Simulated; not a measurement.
## A convergence test on PbI2 (P-3m1): k mesh of the density

Wanted: the cheapest k mesh of the density that holds the PBE gap of PbI2 (P-3m1).

Method: DFT, PBE, plane waves, PAW.

**1. Set-up**

The structure is trigonal, space group P-3m1 (No. 164). Conventional cell: a = 4.555 Å, b = 4.555 Å, c = 6.977 Å, α = 90.00°, β = 90.00°, γ = 120.00°. Pb has 6 I at 3.21 Å nearest. Nearest to I lie 3 Pb at 3.21 Å. Farther neighbours and most contacts between anions are not listed.

The cell and positions come from the Crystallography Open Database and are kept as given unless a step says otherwise. Spin-orbit coupling is left out unless a step names it. The default PAW set here is soft_2. Its files were made with PBE.

**2. k mesh of the density: 3×3×2**

The input, input.yaml:

```yaml
crystal:
  lattice:
    - [4.555, 0.0, 0.0]
    - [-2.2775, 3.9447457142, 0.0]
    - [0.0, 0.0, 6.977]
  atoms:
    - { symbol: Pb, position: [0.0, 0.0, 0.0] }
    - { symbol: I, position: [0.3333333333, 0.6666666667, 0.265] }
    - { symbol: I, position: [0.6666666667, 0.3333333333, 0.735] }
kpoints:
  mp_grid: { grid: [3, 3, 2] }
  band_path:
    path:
      - [0.0, 0.0, 0.0]
      - [0.5, 0.0, 0.0]
      - [0.33333333, 0.33333333, 0.0]
      - [0.0, 0.0, 0.5]
      - [0.5, 0.0, 0.5]
      - [0.33333333, 0.33333333, 0.5]
    npoints: 1
hamiltonian:
  xc: pbe
scf:
  occupations: { method: fixed }
  n_extra_bands: 5
output:
  eigenvalues: true
```

Launch:

```
> dft run input.yaml --threads 3 --pin off --max-ram 92160MiB --backend cuda --events-out ev --progress --plain --runs-dir out --devices 1 --max-vram 13GiB
```

Numbers of over 12 decimals in the logs are rounded to 6 here.

The program printed:

```text
scf.n_extra_bands = 5 over 24 filled bands (N_el = 48.0): the run solves 29 bands
GPUs: using 1 of 1 available (devices: 1).
Engine: dft, x86_64-unknown-linux-gnu
Pseudopotentials: kind: paw
Pseudopotential: Pb, paw, valence charge 14, recommended cutoff 420 eV (normal), Pb.paw
Pseudopotential: I, paw, valence charge 17, recommended cutoff 420 eV (normal), I.paw
Functional definition: PBE
  parameter kappa = 0.804
  parameter beta = 0.066725
  exchange = pbe_x(kappa = kappa, mu = beta*pi^2/3)
  correlation = pbe_c(beta = beta)
device memory: the entry about to start is reckoned to put 2.2 GiB on a device that reports 49.8 GiB free (of which the cap on the GPU budget leaves the run 13.0 GiB)
GPU FFT provider: cuFFT
GPU libraries: cuBLAS 13.8.2, cuFFT 12.4.0, cuSOLVER 12.3.4
Crystal: 3 atoms, lattice volume = 125.365 Å³
Basis set: ecut = 420 eV, 2453 PW (Γ)
Bands: 29, of which v1, the nominal top of the filled ones, is band 24 counted from 1 (23 counted from 0)
Symmetry: 12 space group operations
Space group: P-3m1 (ITA 164), of the structure as read, at distance tolerance 5.0e-5 Å
k-points: 6 of 18
Non-local potential: Pb, projectors of the file, l = 0: 2, l = 1: 2, l = 2: 2, l = 3: 2
Non-local potential: I, projectors of the file, l = 0: 2, l = 1: 2, l = 2: 2, l = 3: 2
PAW form: soft (Blöchl's): semilocal exchange-correlation on the pseudo side does not see the compensation charge
PAW one-centre angular grid: Pb, 590 points (default); XC on 64 Gauss nodes
PAW one-centre angular grid: I, 590 points (default); XC on 64 Gauss nodes
Initial density: superposition of atomic densities (neutral atoms: chi_scale 0, normalization atom), corrected by the library's trained network
Initial wavefunctions: pseudopotential atomic-orbital guess
GPU buffer pool allocated for 49152 grid points (all kernels)
GPU transforms: local potential and band sums: pruned to the plane-wave sphere, on 30×30×48
Functional: x = pbe(κ = 0.804, μ = 0.219515), c = pbe(β = 0.066725)
SCF iter   1: F=—  HF=-26934.167493 eV  |F-HF|=—  |Δ(HF+E_count)|=         —  Δρ=6.55e-4  dr2=4.01e-4  ethr=1.77e-3  ⟨swp⟩=5.0  Hψ=648  notcnv=0  defer=14
preconditioner: auto → Resta (q_TF=auto, 2.325 Å⁻¹)  ε∞=2.7  [insulator: Δε(μ)=2.218 eV  Ē_g=13.495 eV  n_scr=22 (ndim 8)  ℏωp=17.5 eV  f_vac=0.121  ε∞_Penn≈2.7]
SCF iter   2: F=—  HF=-26934.165786 eV  |F-HF|=—  |Δ(HF+E_count)|=   1.71e-3  Δρ=3.92e-4  dr2=1.78e-4  ethr=8.35e-7  ⟨swp⟩=3.0  Hψ=443  notcnv=0  defer=15
SCF iter   3: F=—  HF=-26934.165866 eV  |F-HF|=—  |Δ(HF+E_count)|=   7.97e-5  Δρ=2.51e-4  dr2=5.89e-5  ethr=3.70e-7  ⟨swp⟩=2.7  Hψ=315  notcnv=0  defer=15
SCF iter   4: F=—  HF=-26934.166126 eV  |F-HF|=—  |Δ(HF+E_count)|=   2.60e-4  Δρ=8.32e-5  dr2=6.95e-6  ethr=1.23e-7  ⟨swp⟩=2.0  Hψ=314  notcnv=0  defer=14
SCF iter   5: F=—  HF=-26934.166140 eV  |F-HF|=—  |Δ(HF+E_count)|=   1.35e-5  Δρ=6.87e-5  dr2=5.29e-6  ethr=1.45e-8  ⟨swp⟩=2.0  Hψ=222  notcnv=0  defer=15
SCF iter   6: F=—  HF=-26934.166137 eV  |F-HF|=—  |Δ(HF+E_count)|=   2.80e-6  Δρ=1.12e-5  dr2=1.16e-7  ethr=1.10e-8  ⟨swp⟩=2.0  Hψ=312  notcnv=0  defer=15
SCF iter   7: F=-26934.166137 eV  HF=-26934.166137 eV  |F-HF|=8.88e-8  |Δ(HF+E_count)|=   5.35e-8  Δρ=8.22e-6  dr2=7.41e-8  ethr=2.08e-10  ⟨swp⟩=11.8  Hψ=856  notcnv=0
SCF 1 converged in 7 iterations: F = -26934.166137 eV  dr2 = 7.41e-8
[...]
device memory: the entry about to start is reckoned to put 1.4 GiB on a device that reports 50.8 GiB free (of which the cap on the GPU budget leaves the run 13.0 GiB)
NSCF: frozen V_eff on 6 k-points
SCF converged after 7 iterations
Free energy (F): -26934.166137 eV
Harris-Foulkes:  -26934.166137 eV  (|F-HF|=8.88e-8)
Internal energy: -26934.166137 eV  (E = F + TS)
E sigma→0 (E₀):  -26934.166137 eV
Fermi energy:    5.163739 eV
--- Per-component energies (eV) ---
  E_band       = -870.568159
  E_kinetic    = 664.373997
  E_local      = -5494.622606  (includes V_loc(G=0)·N_el)
  E_nonlocal   = 168.104804
  E_hartree    = 2671.865262
  E_xc         = -477.260937
  E_vxc        = -389.761507  (∫ρ·V_xc dr)
  E_paw        = -20034.941302  (= ΣΔE_a)
  E_vpaw       = -1162.412060  (= ΣTr[D̂ρ^β])
  E_aug_tail   = 0.000029  (compensation charges beyond the density's cutoff)
  E_ewald      = -4431.685384
  E_smearing   = -0.000000  (= −TS)
  E_closure    = 0.000000  (closes the sum)
  Σ components = -26934.166137   (vs F -26934.166137, Δ=0.00e0)
--- Band table (eV; the first three rows and the last of 6) ---
  k-point 0: bands = [... 20 lower, 4.1370, 4.2288, 4.2288, 4.4473, 7.6209, 8.5193, 8.5193, 11.5714, ... 1 higher]
  k-point 1: bands = [... 20 lower, 4.0021, 4.4073, 4.4073, 5.1637, 7.3781, 8.3322, 8.3322, 11.5804, ... 1 higher]
  k-point 2: bands = [... 20 lower, 3.2413, 4.1022, 4.4166, 4.8456, 8.0389, 8.8485, 9.3830, 10.5959, ... 1 higher]
  k-point 5: bands = [... 20 lower, 2.4859, 4.3901, 4.3901, 5.0830, 8.5357, 8.5357, 9.3296, 12.2153, ... 1 higher]
```

It took 5.7 s on 1 × NVIDIA H100 80GB HBM3 (shared by 6 runs) with 3 threads of AMD EPYC 7R13 (Zen 3), shared host; peak memory 0.93 GiB.

Numbers from this step:

* gap: 2.214 eV
* valence top at: A
* conduction bottom at: A
* least direct gap: 2.214 eV

The gap is direct, at (0.000, 0.000, 0.500).

**3. k mesh of the density: 6×6×2**

Edit input.yaml of step 2 so:

```diff
@@ -10,3 +10,3 @@
 kpoints:
-  mp_grid: { grid: [3, 3, 2] }
+  mp_grid: { grid: [6, 6, 2] }
   band_path:
```

The program printed:

```text
[...]
GPUs: using 1 of 1 available (devices: 1).
[...]
GPU FFT provider: cuFFT
GPU libraries: cuBLAS 13.8.2, cuFFT 12.4.0, cuSOLVER 12.3.4
Crystal: 3 atoms, lattice volume = 125.365 Å³
Basis set: ecut = 420 eV, 2453 PW (Γ)
Bands: 29, of which v1, the nominal top of the filled ones, is band 24 counted from 1 (23 counted from 0)
[... 1 set-up line as in the run before ...]
[...]
k-points: 14 of 72
[...]
--- Band table (eV; the first three rows and the last of 14) ---
  k-point 0: bands = [... 20 lower, 4.1318, 4.2229, 4.2229, 4.4461, 7.6211, 8.5177, 8.5177, 11.5702, ... 1 higher]
  k-point 1: bands = [... 20 lower, 3.9969, 4.4013, 4.4013, 5.1631, 7.3786, 8.3310, 8.3310, 11.5788, ... 1 higher]
  k-point 2: bands = [... 20 lower, 3.6884, 4.4149, 4.5206, 4.9283, 7.9828, 8.4197, 8.6833, 11.5457, ... 1 higher]
  k-point 13: bands = [... 20 lower, 2.4822, 4.3867, 4.3867, 5.0779, 8.5345, 8.5345, 9.3305, 12.2158, ... 1 higher]
[key lines of the parts left out:]
SCF converged after 6 iterations
Free energy (F): -26934.179902 eV
Fermi energy:    5.163080 eV
```

Run time: 5.5 s. Hardware: 1 × NVIDIA H100 80GB HBM3 (shared by 6 runs) with 3 threads; peak memory 0.96 GiB.

Numbers from this step:

```
gap                  : 2.215 eV
valence top at       : A
conduction bottom at : A
least direct gap     : 2.215 eV
```

The gap is 2.215 eV, +0.001 eV from the run before at this level.

**4. k mesh of the density: 6×6×4 (the default)**

input.yaml, the sections that differ from step 3:

```yaml
kpoints:
  mp_grid: { grid: [6, 6, 4] }
  band_path:
    path:
      - [[0.0, 0.0, 0.0], [0.5, 0.0, 0.0], [0.33333333, 0.33333333, 0.0], [0.0, 0.0, 0.0], [0.0, 0.0, 0.5], [0.5, 0.0, 0.5], [0.33333333, 0.33333333, 0.5], [0.0, 0.0, 0.5]]
      - [[0.5, 0.0, 0.5], [0.5, 0.0, 0.0]]
      - [[0.33333333, 0.33333333, 0.5], [0.33333333, 0.33333333, 0.0]]
    npoints: 10
scf:
  occupations: { method: fermi_dirac, width: 0.02 }
  n_extra_bands: 5
output:
  eigenvalues: true
  write_density: true
  write_potential: true
  elf: true
  volumetric_format: npy
# crystal, hamiltonian: as in step 3
```

The program printed:

```text
[...]
GPUs: using 1 of 1 available (devices: 1).
[...]
GPU FFT provider: cuFFT
GPU libraries: cuBLAS 13.8.2, cuFFT 12.4.0, cuSOLVER 12.3.4
Crystal: 3 atoms, lattice volume = 125.365 Å³
Basis set: ecut = 420 eV, 2453 PW (Γ)
Bands: 29, of which v1, the nominal top of the filled ones, is band 24 counted from 1 (23 counted from 0)
[... 1 set-up line as in the run before ...]
[...]
k-points: 24 of 144
[...]
--- Band table (eV; the first three rows and the last of 24) ---
  k-point 0: bands = [... 20 lower, 4.1314, 4.2225, 4.2225, 4.4456, 7.6208, 8.5174, 8.5174, 11.5697, ... 1 higher]
  k-point 1: bands = [... 20 lower, 4.0422, 4.3332, 4.3332, 4.8959, 7.5014, 8.4220, 8.4220, 11.6840, ... 1 higher]
  k-point 2: bands = [... 20 lower, 3.9965, 4.4008, 4.4008, 5.1626, 7.3783, 8.3307, 8.3307, 11.5786, ... 1 higher]
  k-point 23: bands = [... 20 lower, 2.4819, 4.3862, 4.3862, 5.0775, 8.5341, 8.5341, 9.3304, 12.2156, ... 1 higher]
[key lines of the parts left out:]
SCF converged after 7 iterations
Free energy (F): -26934.181350 eV
Fermi energy:    6.271632 eV
```

Run time: 7.7 s. Hardware: 1 × NVIDIA H100 80GB HBM3 (shared by 6 runs) with 3 threads; peak memory 0.96 GiB.

This step gave:

```
gap                  : 2.216 eV
valence top at       : A
conduction bottom at : A
least direct gap     : 2.216 eV
```

The gap is 2.216 eV, as in the run before at this level.

**5. k mesh of the density: 12×12×6**

input.yaml, the sections that differ from step 4:

```yaml
kpoints:
  mp_grid: { grid: [12, 12, 6] }
  band_path:
    path:
      - [0.0, 0.0, 0.0]
      - [0.5, 0.0, 0.0]
      - [0.33333333, 0.33333333, 0.0]
      - [0.0, 0.0, 0.5]
      - [0.5, 0.0, 0.5]
      - [0.33333333, 0.33333333, 0.5]
    npoints: 1
scf:
  occupations: { method: fixed }
  n_extra_bands: 5
output:
  eigenvalues: true
# crystal, hamiltonian: as in step 4
```

The program printed:

```text
[...]
GPUs: using 1 of 1 available (devices: 1).
[...]
GPU FFT provider: cuFFT
GPU libraries: cuBLAS 13.8.2, cuFFT 12.4.0, cuSOLVER 12.3.4
Crystal: 3 atoms, lattice volume = 125.365 Å³
Basis set: ecut = 420 eV, 2453 PW (Γ)
Bands: 29, of which v1, the nominal top of the filled ones, is band 24 counted from 1 (23 counted from 0)
[... 1 set-up line as in the run before ...]
[...]
k-points: 100 of 864
[...]
--- Band table (eV; the first three rows and the last of 100) ---
  k-point 0: bands = [... 20 lower, 4.1312, 4.2222, 4.2222, 4.4455, 7.6209, 8.5175, 8.5175, 11.5695, ... 1 higher]
  k-point 1: bands = [... 20 lower, 4.0746, 4.2894, 4.2894, 4.7221, 7.5614, 8.4692, 8.4692, 11.6676, ... 1 higher]
  k-point 2: bands = [... 20 lower, 4.0170, 4.3687, 4.3687, 5.0372, 7.4407, 8.3760, 8.3760, 11.6405, ... 1 higher]
  k-point 99: bands = [... 20 lower, 2.4817, 4.3860, 4.3860, 5.0773, 8.5341, 8.5341, 9.3304, 12.2154, ... 1 higher]
[key lines of the parts left out:]
SCF converged after 6 iterations
Free energy (F): -26934.181784 eV
Fermi energy:    5.162465 eV
```

Elapsed: 11 s, on 1 × NVIDIA H100 80GB HBM3 (shared by 6 runs) with 3 threads; peak memory 0.95 GiB; 9.9 s of CPU time.

This step gave:

```
gap                  : 2.216 eV
valence top at       : A
conduction bottom at : A
least direct gap     : 2.216 eV
```

The gap is 2.216 eV, as in the run before at this level.

**6. The series**

Differences are against the last row; a negative gap means that bands overlap, and a run with a band path holds that path's time. Times are wall times on 1 × NVIDIA H100 80GB HBM3 (shared by 6 runs) with 3 threads of AMD EPYC 7R13 (Zen 3), shared host. The host was busy with other work, so they are no guide to cost.

```csv
k mesh of the density,gap (eV),direct gap (eV),gap error (eV),energy error (meV/atom),irreducible k,time
3×3×2,2.214,2.214,−0.002,+5.2,6,5.7 s
6×6×2,2.215,2.215,−0.0005,+0.6,14,5.5 s
6×6×4,2.216,2.216,−0.0002,+0.1,24,7.7 s
12×12×6,2.216,2.216,+0.000,+0.0,100,11 s
```

**7. Results**

| Property | Result |
| --- | --- |
| 3×3×2 | 2.214 eV |
| 6×6×2 | 2.215 eV |
| 6×6×4 | 2.216 eV |
| 12×12×6 | 2.216 eV |

In words: The gap holds to 0.02 eV from 3×3×2 on, the cheapest setting tried. At 3×3×2 the gap is off by −0.002 eV and the energy by +5 meV/atom. The gap is read over the mesh and added points near the edges, so meshes differ mainly through the density and, for a hybrid, the exchange operator.

[Paths, hosts, dates, memory and timing lines, banners, echoed tables and standing remarks are left out of the program output.]

[Logs are printed without paths, hosts, clocks, repeated set-up lines and the standing remarks that a program may print on its own settings, such as how far it seeks lower states.]

[Runs of the session that timed out or met a known fault of the program may be left out.]

[Cells called generated may have been cut or substituted from an entry of the Crystallography Open Database or the Materials Project.]

[Hosts, paths, dates, database ids (printed as entryN), source tags and the programs' standing remarks are cut or masked in the printed files.]
